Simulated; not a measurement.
# Sharvin conductance of Al (Fm-3m)

Aim: how many channels does Al (Fm-3m) offer at the Fermi level, and how does that depend on direction?

Calculated with an electronic-structure code; plane-wave DFT, PBEsol, PAW files; ballistic transport by layer matching (Landauer), zero bias.

## Step 1: Set-up

The structure is cubic, space group Fm-3m (No. 225). The conventional cell has a = 4.050 Å, b = 4.050 Å, c = 4.050 Å, α = 90.00°, β = 90.00°, γ = 90.00°. Al has 12 Al at 2.86 Å nearest.

## Step 2: The bulk crystal

A single point of the primitive cell comes first: the pressure and the density of states show where the cell and the Fermi level stand, and the states by energy give velocity sums over the whole Fermi surface.

File input.yaml:

```yaml
crystal:
  lattice:
    - [0.0, 2.024805, 2.024805]
    - [2.024805, 0.0, 2.024805]
    - [2.024805, 2.024805, 0.0]
  atoms:
    - { symbol: Al, position: [0.0, 0.0, 0.0] }
hamiltonian:
  xc: pbesol
scf:
  occupations: { method: fermi_dirac, width: 0.1 }
kpoints:
  mp_grid: { grid: [17, 17, 17] }
output:
  states_by_energy: { minimum_broadening: 0.025 }
  dos: { projected: false, e_range: [-8, 6], de: 0.05 }
  forces: true
  stress: true
```

Command:

```
> dft run input.yaml --threads 2 --pin off --max-ram 4096MiB --backend cpu --events-out ev --progress --plain --runs-dir out
```

Numbers of over 12 decimals in the logs are rounded to 6 here.

What it wrote:

```text
Engine: dft, aarch64-unknown-linux-gnu
Pseudopotentials: kind: paw
Pseudopotential: Al, paw, valence charge 3, recommended cutoff 420 eV (normal), Al.paw
Functional definition: PBEsol
  exchange = pbesol_x
  correlation = pbesol_c
Crystal: 1 atoms, lattice volume = 16.603 Å³
Basis set: ecut = 420 eV, 331 PW (Γ), exchange–correlation on 40×40×40 points (8 copies of the dense FFT grid, shifted against one another)
Bands: 6, of which v1, the nominal top of the filled ones, is band 2 counted from 1 (1 counted from 0)
Symmetry: 48 space group operations
Space group: Fm-3m (ITA 225), of the structure as read, at distance tolerance 2.6e-5 Å
k-points: 165 of 4913
Non-local potential: Al, projectors of the file, l = 0: 2, l = 1: 2, l = 2: 1
PAW form: soft (Blöchl's): semilocal exchange-correlation on the pseudo side does not see the compensation charge
PAW frozen core: Al, regenerated for the run's functional, and the local potential with it (the file was generated under x = pbe(κ = 0.804, μ = 0.219515), c = pbe(β = 0.066725))
PAW one-centre angular grid: Al, 110 points (default); XC on 64 Gauss nodes
Initial density: superposition of atomic densities (neutral atoms: chi_scale 0, normalization atom), corrected by the library's trained network
Initial wavefunctions: pseudopotential atomic-orbital guess
Functional: x = pbesol(κ = 0.804, μ = 0.123457), c = pbesol(β = 0.046)
SCF iter   1: F=—  HF=-524.554410 eV  |F-HF|=—  |Δ(HF+E_count)|=         —  Δρ=6.25e-4  dr2=2.22e-5  ethr=1.77e-3  ⟨swp⟩=4.8  Hψ=8504  notcnv=0
preconditioner: auto → none  [metal: Δε(μ)=0.046 eV  Ē_g=13.133 eV  σ=0.100 eV  W_gap=0.11  n_scr=0 (ndim 8)  ℏωp=15.8 eV  f_vac=0.000  D(μ)=0.39/eV (n_scr^D=0)]
SCF iter   2: F=—  HF=-524.554440 eV  |F-HF|=—  |Δ(HF+E_count)|=   3.02e-5  Δρ=3.17e-4  dr2=5.56e-6  ethr=7.41e-7  ⟨swp⟩=2.0  Hψ=2515  notcnv=0
iter 3 did not close the SCF: its close was put off for the readings that it lacked (scf_convergence_deferred on its scf_iter line)
SCF iter   3: F=-524.554447 eV  HF=-524.554447 eV  |F-HF|=2.06e-8  |Δ(HF+E_count)|=   6.43e-6  Δρ=1.72e-5  dr2=5.53e-8  ethr=1.85e-7  ⟨swp⟩=1.0  Hψ=949  notcnv=0
iter 4 did not close the SCF: its close was put off for the readings that it lacked (scf_convergence_deferred on its scf_iter line)
SCF iter   4: F=-524.554447 eV  HF=-524.554447 eV  |F-HF|=2.99e-9  |Δ(HF+E_count)|=   1.51e-8  Δρ=6.54e-6  dr2=7.90e-9  ethr=1.84e-9  ⟨swp⟩=1.1  Hψ=961  notcnv=0
iter 5 did not close the SCF: its close was put off for the readings that it lacked (scf_convergence_deferred on its scf_iter line)
SCF iter   5: F=-524.554447 eV  HF=-524.554447 eV  |F-HF|=8.07e-12  |Δ(HF+E_count)|=   2.73e-9  Δρ=3.64e-7  dr2=2.36e-11  ethr=2.63e-10  ⟨swp⟩=1.0  Hψ=946  notcnv=0
SCF iter   6: F=-524.554447 eV  HF=-524.554447 eV  |F-HF|=1.14e-12  |Δ(HF+E_count)|=  8.87e-12  Δρ=1.24e-7  dr2=2.83e-12  ethr=1.00e-12  ⟨swp⟩=1.7  Hψ=3185  notcnv=0
SCF 1 converged in 6 iterations: F = -524.554447 eV  dr2 = 2.83e-12
  greatest PAW one-centre occupation: 0.449 electrons in one spin orbital (limit 2), on the Al atom at site 0 (counted from 0), in its partial waves of l = 0
NSCF: frozen V_eff on 8 k-points
SCF converged after 6 iterations
Free energy (F): -524.554447 eV
Harris-Foulkes:  -524.554447 eV  (|F-HF|=1.14e-12)
Internal energy: -524.541751 eV  (E = F + TS)
E sigma→0 (E₀):  -524.548099 eV
Entropy (-TS):   -0.012695 eV (-12.695 meV/atom)
Fermi energy:    7.808018 eV
--- Per-component energies (eV) ---
  E_band       = 10.256939
  E_kinetic    = 22.731502
  E_local      = 9.667204  (includes V_loc(G=0)·N_el)
  E_nonlocal   = 10.344201
  E_hartree    = 0.102567
  E_xc         = -39.350782
  E_vxc        = -29.091965  (∫ρ·V_xc dr)
  E_paw        = -454.692528  (= ΣΔE_a)
  E_vpaw       = -3.599136  (= ΣTr[D̂ρ^β])
  E_aug_tail   = -0.000003  (compensation charges beyond the density's cutoff)
  E_ewald      = -73.363052
  E_core_change = 0.019139  (= ΣΔE_core)
  E_smearing   = -0.012695  (= −TS)
  E_closure    = 0.000000  (closes the sum)
  Σ components = -524.554447   (vs F -524.554447, Δ=0.00e0)
--- Forces (eV/Å), atoms counted from 1 ---
  atom   1  Al    -0.00000000    -0.00000000     0.00000000
  max |Σ_I F_I| component: 1.64e-32 eV/Å
--- Stress (GPa, compression-positive) ---
       -1.991614      -0.000000       0.000000
       -0.000000      -1.991614       0.000000
       -0.000000       0.000000      -1.991614
  P = ⅓ Tr σ = -1.9916 GPa (-19.916 kbar)
--- Band table (eV; the first three rows and the last of 165) ---
  k-point 0: bands = ["-3.2591", "20.2999", "20.2999", "20.2999", "21.8143", "21.8143"]
  k-point 1: bands = ["-3.1655", "18.6977", "19.9716", "19.9716", "22.2854", "22.2854"]
  k-point 2: bands = ["-2.8851", "16.3669", "19.4453", "19.4453", "22.4622", "23.1971"]
  k-point 164: bands = ["6.2467", "7.2649", "8.3331", "9.1415", "22.8228", "23.5458"]
```

Elapsed: 29 s, on 2 threads of Arm Neoverse V2, shared host; peak memory 0.61 GiB.

The column dr2 measures how far the density is from self-consistency, as an energy; F and HF (Harris–Foulkes) agree once it is small.

This step gave:

```
free energy             : -524.5544 eV
energy at zero smearing : -524.5481 eV
Fermi energy            : 7.808 eV
pressure                : -1.992 GPa
```

The density of states has structure finer than the step of the table below, so its rows give means over 0.5 eV, whole bins alone (the curve runs from -8 to 6 eV). Peaks (eV: height): -4.80: 0.348, -3.55: 0.400, -2.70: 0.414, -1.55: 0.378, -0.55: 0.461, 5.60: 0.624.

Cut short of the highest computed levels, where the bands run out. The density of states by energy, zero at the Fermi level; means over each step:

```csv
energy (eV),density of states (states/eV a cell)
-7.5,0.225
-7.0,0.242
-6.5,0.257
-6.0,0.273
-5.5,0.289
-5.0,0.322
-4.5,0.323
-4.0,0.305
-3.5,0.353
-3.0,0.386
-2.5,0.378
-2.0,0.343
-1.5,0.342
-1.0,0.411
-0.5,0.407
0.0,0.366
0.5,0.430
1.0,0.440
1.5,0.423
2.0,0.445
2.5,0.463
3.0,0.473
3.5,0.479
4.0,0.499
4.5,0.510
5.0,0.550
5.5,0.595
```

The pressure of -2.0 GPa shows that this functional would shrink the cell, by an amount that the stiffness sets; the lattice is kept as given.

## Step 3: Current along the normal of (100)

The cell is set up so that its first two vectors span the (100) plane. A perfect crystal passes every channel, so the count of right-moving states at the Fermi level is the result. The mesh across the current, 28×28, is finer than the density's, because channels open and close sharply across the zone. Energies from -0.27 to 0.27 eV in steps of 0.036 eV cover the slope of the Fermi function at 300 K, so the program can form a conductance.

System of this step: Al. It takes space group Fm-3m (No. 225, cubic). Conventional cell: a = 4.050 Å, b = 4.050 Å, c = 4.050 Å, α = 90.00°, β = 90.00°, γ = 90.00°. Al has 12 Al at 2.86 Å nearest. built on the (1 0 0) plane.

File input.yaml:

```yaml
crystal:
  lattice:
    - [2.8635066922, 0.0, 0.0]
    - [0.0, 2.8635066922, 0.0]
    - [0.0, 0.0, 4.04961]
  atoms:
    - { symbol: Al, position: [0.0, 0.0, 0.0] }
    - { symbol: Al, position: [0.5, 0.5, 0.5] }
hamiltonian:
  xc: pbesol
scf:
  occupations: { method: fermi_dirac, width: 0.1 }
kpoints:
  mp_grid: { grid: [14, 14, 10] }
output:
  transmission:
    leads: [[0, 0]]
    kmesh: [28, 28]
    e_range: [-0.27, 0.27]
    de: 0.036
```

What it wrote:

```text
[...]
Crystal: 2 atoms, lattice volume = 33.205 Å³
Basis set: ecut = 420 eV, 657 PW (Γ)
Bands: 7, of which v1, the nominal top of the filled ones, is band 3 counted from 1 (2 counted from 0)
Symmetry: 32 space group operations
[...]
k-points: 216 of 1960
[...]
SCF iter   1: F=—  HF=-1049.100265 eV  |F-HF|=—  |Δ(HF+E_count)|=         —  Δρ=7.07e-4  dr2=7.67e-5  ethr=1.77e-3  ⟨swp⟩=5.1  Hψ=12126  notcnv=0
[...]
SCF iter   6: F=-1049.100360 eV  HF=-1049.100360 eV  |F-HF|=2.27e-13  |Δ(HF+E_count)|=  2.81e-10  Δρ=1.15e-8  dr2=1.36e-14  ethr=7.42e-12  ⟨swp⟩=1.1  Hψ=4583  notcnv=0
SCF 1 converged in 6 iterations: F = -1049.100360 eV  dr2 = 1.36e-14
[...]
transmission: 60 of 600 steps passed
transmission: 120 of 600 steps passed
[...]
transmission: 600 of 600 steps passed
SCF converged after 6 iterations
Free energy (F): -1049.100360 eV
[...]
Internal energy: -1049.072200 eV  (E = F + TS)
E sigma→0 (E₀):  -1049.086280 eV
Entropy (-TS):   -0.028160 eV (-14.080 meV/atom)
Fermi energy:    7.826590 eV
[...]
--- Band table (eV; the first three rows and the last of 216) ---
[...]
--- Transmission ---
  basis      : 69 plane waves across, 5 finite elements along
  points     : 120, standing for a mesh of 28 x 28
  filling    : by the input's occupations and mesh, since the crystals that have channels conduct as metals do. If one of these is a semiconductor, that mesh has misplaced its level
  energies   : 16 from -0.270000 to 0.270000 eV about the Fermi level, 0.036000 eV apart; the leads are filled to 0.000000 eV, and channels, transmission and decay are at 0.018000 eV
  crystal 0  : Al2, at the sites [0, 0], period 4.0496 Å: whole cells are its period
    offset         : up to 0.0000 Å between an atom of the period and one for which it stands
    filled         : 6.0 meV over the level at which it is neutral
    channels       : 1.613520e0 a spin
    conductance    : 1.5347e15 S/m² at 300 K; may be off by some 0.0 % by where its bands' edges are placed, 4.9 % from the k-mesh, 0.1 % from the distance to neutral
    slowest decay  : 0.0192 /Å at (0.5000, 0.4286)
```

Wall time 30 s (2 threads); peak memory 0.31 GiB.

This step gave:

| Item | Value |
| --- | --- |
| free energy | -1049.1004 eV |
| energy at zero smearing | -1049.0863 eV |
| Fermi energy | 7.827 eV |
| cell area | 8.200 Å² |
| ballistic conductance of the lead | 1.53e15 S/m² |
| estimated errors of the lead's conductance | 0, 4.9, 0.1 % (band edges, k-mesh, distance from neutral) |
| lead conductance per cell | 1.624 G₀ |

Per spin. The open channels, zone mean, lead by energy, zero at the Fermi level:

```csv
energy (eV),"open channels, zone mean, lead"
-0.270,1.54
-0.234,1.57
-0.198,1.57
-0.162,1.56
-0.126,1.58
-0.090,1.63
-0.054,1.62
-0.018,1.62
0.018,1.61
0.054,1.63
0.090,1.71
0.126,1.71
0.162,1.70
0.198,1.72
0.234,1.71
0.270,1.70
```

Open channels over k1 and k2. At -0.0180 eV from the Fermi level (the log's summary may quote the solved energy on the other side of it).

Values, 12 rows by 16 columns, each cell a mean:
```
2.84 3.08 1.86 1.94 2.00 1.96 1.86 1.86 1.86 1.86 1.88 2.00 2.00 1.84 2.20 3.51
2.20 2.00 2.76 2.02 1.53 1.20 1.00 1.00 1.00 1.00 1.04 1.29 1.71 2.49 2.51 1.78
2.00 1.96 1.94 1.37 1.00 1.12 1.49 1.86 1.86 1.73 1.37 1.00 1.18 1.55 1.96 2.00
2.00 1.96 1.24 1.00 1.33 1.20 1.43 1.43 1.43 1.43 1.37 1.33 1.08 1.00 1.63 2.00
2.00 1.71 1.00 1.16 2.00 1.14 1.00 1.00 1.00 1.00 1.00 1.57 1.69 1.04 1.14 2.00
2.00 1.71 1.00 1.57 2.00 1.14 1.00 1.00 1.00 1.00 1.00 1.57 2.00 1.14 1.14 2.00
2.00 1.71 1.00 1.49 2.00 1.14 1.00 1.00 1.00 1.00 1.00 1.57 1.94 1.12 1.14 2.00
2.00 1.80 1.08 1.00 1.71 1.10 1.00 1.00 1.00 1.00 1.00 1.41 1.41 1.00 1.31 2.00
2.00 2.00 1.53 1.00 1.18 1.31 1.86 1.86 1.86 1.86 1.73 1.24 1.00 1.12 1.84 2.00
2.00 1.84 2.27 1.82 1.08 1.00 1.06 1.43 1.43 1.31 1.00 1.00 1.33 2.18 1.98 1.94
2.88 2.55 2.51 1.94 1.88 1.59 1.29 1.29 1.29 1.29 1.35 1.71 2.00 2.04 2.76 2.27
2.29 3.27 2.08 2.00 2.00 2.00 2.00 2.00 2.00 2.00 2.00 2.00 2.00 1.96 2.55 2.96
```
Columns: k1 (b1) from -0.5 to 0.464; rows upwards: k2 (b2) from -0.5 to 0.464.

K parallel (0, 0); listed up to 1.5 Å⁻¹. Table of Im kz of the slowest decaying states by energy, zero at the Fermi level:

```csv
energy (eV),decay 1 (Å⁻¹),decay 2 (Å⁻¹),decay 3 (Å⁻¹)
-0.270,1.21,1.36,-
-0.234,1.21,1.36,-
-0.198,1.21,1.36,-
-0.162,1.20,1.35,-
-0.126,1.20,1.35,1.50
-0.090,1.19,1.34,1.50
-0.054,1.19,1.34,1.49
-0.018,1.19,1.33,1.49
0.018,1.18,1.33,1.49
0.054,1.18,1.32,1.49
0.090,1.17,1.32,1.48
0.126,1.17,1.32,1.48
0.162,1.17,1.31,1.48
0.198,1.16,1.31,1.48
0.234,1.16,1.30,1.47
0.270,1.15,1.30,1.47
```

The program's largest error estimate for it is 4.9 %, from the k-mesh.

By hand: G/A = G0 N/A = 7.748×10⁻⁵ S × 1.624 / 8.200×10⁻²⁰ m² = 1.53×10¹⁵ S/m², with N the thermal mean of the channels per spin.

## Step 4: Current along the normal of (110)

The cell is set up so that its first two vectors span the (110) plane. A perfect crystal passes every channel, so the count of right-moving states at the Fermi level is the result.

This run holds the same structure in another cell (b 2.864 → 4.050 Å, c 4.050 → 2.864 Å).

File input.yaml:

```yaml
crystal:
  lattice:
    - [2.8635066922, 0.0, 0.0]
    - [0.0, 4.04961, 0.0]
    - [0.0, 0.0, 2.8635066922]
  atoms:
    - { symbol: Al, position: [0.0, 0.0, 0.0] }
    - { symbol: Al, position: [0.5, 0.5, 0.5] }
hamiltonian:
  xc: pbesol
scf:
  occupations: { method: fermi_dirac, width: 0.1 }
kpoints:
  mp_grid: { grid: [14, 10, 14] }
output:
  transmission:
    leads: [[0, 0]]
    kmesh: [28, 20]
    e_range: [-0.27, 0.27]
    de: 0.036
```

What it wrote:

```text
[...]
Crystal: 2 atoms, lattice volume = 33.205 Å³
Basis set: ecut = 420 eV, 657 PW (Γ)
Bands: 7, of which v1, the nominal top of the filled ones, is band 3 counted from 1 (2 counted from 0)
Symmetry: 32 space group operations
[...]
k-points: 216 of 1960
[...]
SCF iter   1: F=—  HF=-1049.100267 eV  |F-HF|=—  |Δ(HF+E_count)|=         —  Δρ=7.07e-4  dr2=7.67e-5  ethr=1.77e-3  ⟨swp⟩=5.1  Hψ=12126  notcnv=0
[...]
SCF iter   6: F=-1049.100360 eV  HF=-1049.100360 eV  |F-HF|=0.00e0  |Δ(HF+E_count)|=  2.78e-10  Δρ=1.14e-8  dr2=1.30e-14  ethr=7.40e-12  ⟨swp⟩=1.1  Hψ=4573  notcnv=0
SCF 1 converged in 6 iterations: F = -1049.100360 eV  dr2 = 1.30e-14
[...]
transmission: 68 of 660 steps passed
transmission: 132 of 660 steps passed
[...]
transmission: 660 of 660 steps passed
SCF converged after 6 iterations
Free energy (F): -1049.100360 eV
[...]
Internal energy: -1049.072200 eV  (E = F + TS)
E sigma→0 (E₀):  -1049.086280 eV
Entropy (-TS):   -0.028160 eV (-14.080 meV/atom)
Fermi energy:    7.826590 eV
[...]
--- Band table (eV; the first three rows and the last of 216) ---
[...]
--- Transmission ---
  basis      : 101 plane waves across, 4 finite elements along
  points     : 165, standing for a mesh of 28 x 20
[...]
crystal 0  : Al2, at the sites [0, 0], period 2.8635 Å: whole cells are its period
[...]
filled         : 2.9 meV over the level at which it is neutral
    channels       : 2.212500e0 a spin
[...]
slowest decay  : 0.0141 /Å at (0.5000, 0.4000)
```

Wall time 82 s (2 threads); peak memory 0.31 GiB; 2.6 min of CPU time.

This step gave:

```
cell area                                  : 11.60 Å²
ballistic conductance of the lead          : 1.47e15 S/m²
estimated errors of the lead's conductance : 0, 5.7, 0.1 % (band edges, k-mesh, distance from neutral)
lead conductance per cell                  : 2.204 G₀
```

Per spin. The open channels, zone mean, lead by energy, zero at the Fermi level:

```csv
energy (eV),"open channels, zone mean, lead"
-0.270,2.07
-0.234,2.11
-0.198,2.09
-0.162,2.09
-0.126,2.12
-0.090,2.16
-0.054,2.17
-0.018,2.21
0.018,2.21
0.054,2.26
0.090,2.23
0.126,2.24
0.162,2.26
0.198,2.28
0.234,2.29
0.270,2.25
```

Open channels over k1 and k2. At -0.0180 eV from the Fermi level (the log's summary may quote the solved energy on the other side of it).

Values, 12 rows by 16 columns, each cell a mean:
```
0.69 1.26 1.94 2.40 2.00 2.00 2.00 2.00 2.00 2.00 2.00 2.00 2.43 1.91 1.83 1.26
2.00 3.60 2.43 1.23 2.46 2.00 2.00 2.00 2.00 2.00 2.00 2.00 2.20 1.40 3.20 3.60
3.14 3.54 2.83 1.00 1.89 2.00 2.00 2.00 2.00 2.00 2.00 2.00 1.46 1.57 3.37 2.86
3.83 2.17 2.77 1.86 1.86 2.14 2.00 2.00 2.00 2.00 2.00 2.57 1.00 2.71 2.37 2.83
2.57 2.86 2.14 1.91 1.89 2.17 2.29 2.80 2.80 2.69 2.03 2.54 1.29 2.20 2.43 2.89
2.00 2.51 2.89 3.00 2.51 2.80 2.31 3.00 3.00 2.77 2.31 3.11 2.69 2.63 2.91 2.17
2.17 2.91 2.37 2.03 1.94 2.23 1.86 3.00 3.00 2.66 1.69 2.49 1.86 1.97 2.77 2.66
3.43 2.46 2.43 1.86 1.86 2.14 2.14 2.20 2.20 2.20 2.06 2.57 1.00 2.60 2.14 2.94
3.49 2.86 2.83 1.34 1.60 2.06 2.00 2.00 2.00 2.00 2.00 2.23 1.00 2.03 2.97 2.80
2.57 3.83 2.77 1.00 2.57 2.00 2.00 2.00 2.00 2.00 2.00 2.00 2.14 1.46 3.60 3.31
1.37 2.29 2.00 2.00 2.11 2.00 2.00 2.00 2.00 2.00 2.00 2.00 2.37 1.63 2.23 2.69
0.00 0.23 1.14 3.43 2.00 2.00 2.00 2.00 2.00 2.00 2.00 2.00 2.69 2.57 0.69 0.00
```
Columns: k1 (b1) from -0.5 to 0.464; rows upwards: k2 (b2) from -0.5 to 0.45.

K parallel (0, 0); listed up to 1.5 Å⁻¹. Table of Im kz of the slowest decaying states by energy, zero at the Fermi level:

```csv
energy (eV),decay 1 (Å⁻¹),decay 2 (Å⁻¹)
-0.270,1.36,1.37
-0.234,1.35,1.37
-0.198,1.35,1.37
-0.162,1.34,1.36
-0.126,1.34,1.36
-0.090,1.34,1.36
-0.054,1.33,1.35
-0.018,1.33,1.35
0.018,1.32,1.35
0.054,1.32,1.34
0.090,1.31,1.34
0.126,1.31,1.34
0.162,1.31,1.33
0.198,1.30,1.33
0.234,1.30,1.33
0.270,1.29,1.32
```

The ballistic conductance of the lead is 1.5e15 S/m², 4.1 % under the 1.5e15 S/m² of the last finished run, within the error estimates, leads' steps apart, of 4.9 and 5.7 %.

(Continued in part 2 of 2.)

[Logs are printed without paths, hosts, clocks, repeated set-up lines and the standing remarks that a program may print on its own settings, such as how far it seeks lower states.]

[Hosts, paths, dates, database ids (printed as entryN), source tags and the programs' standing remarks are cut or masked in the printed files.]
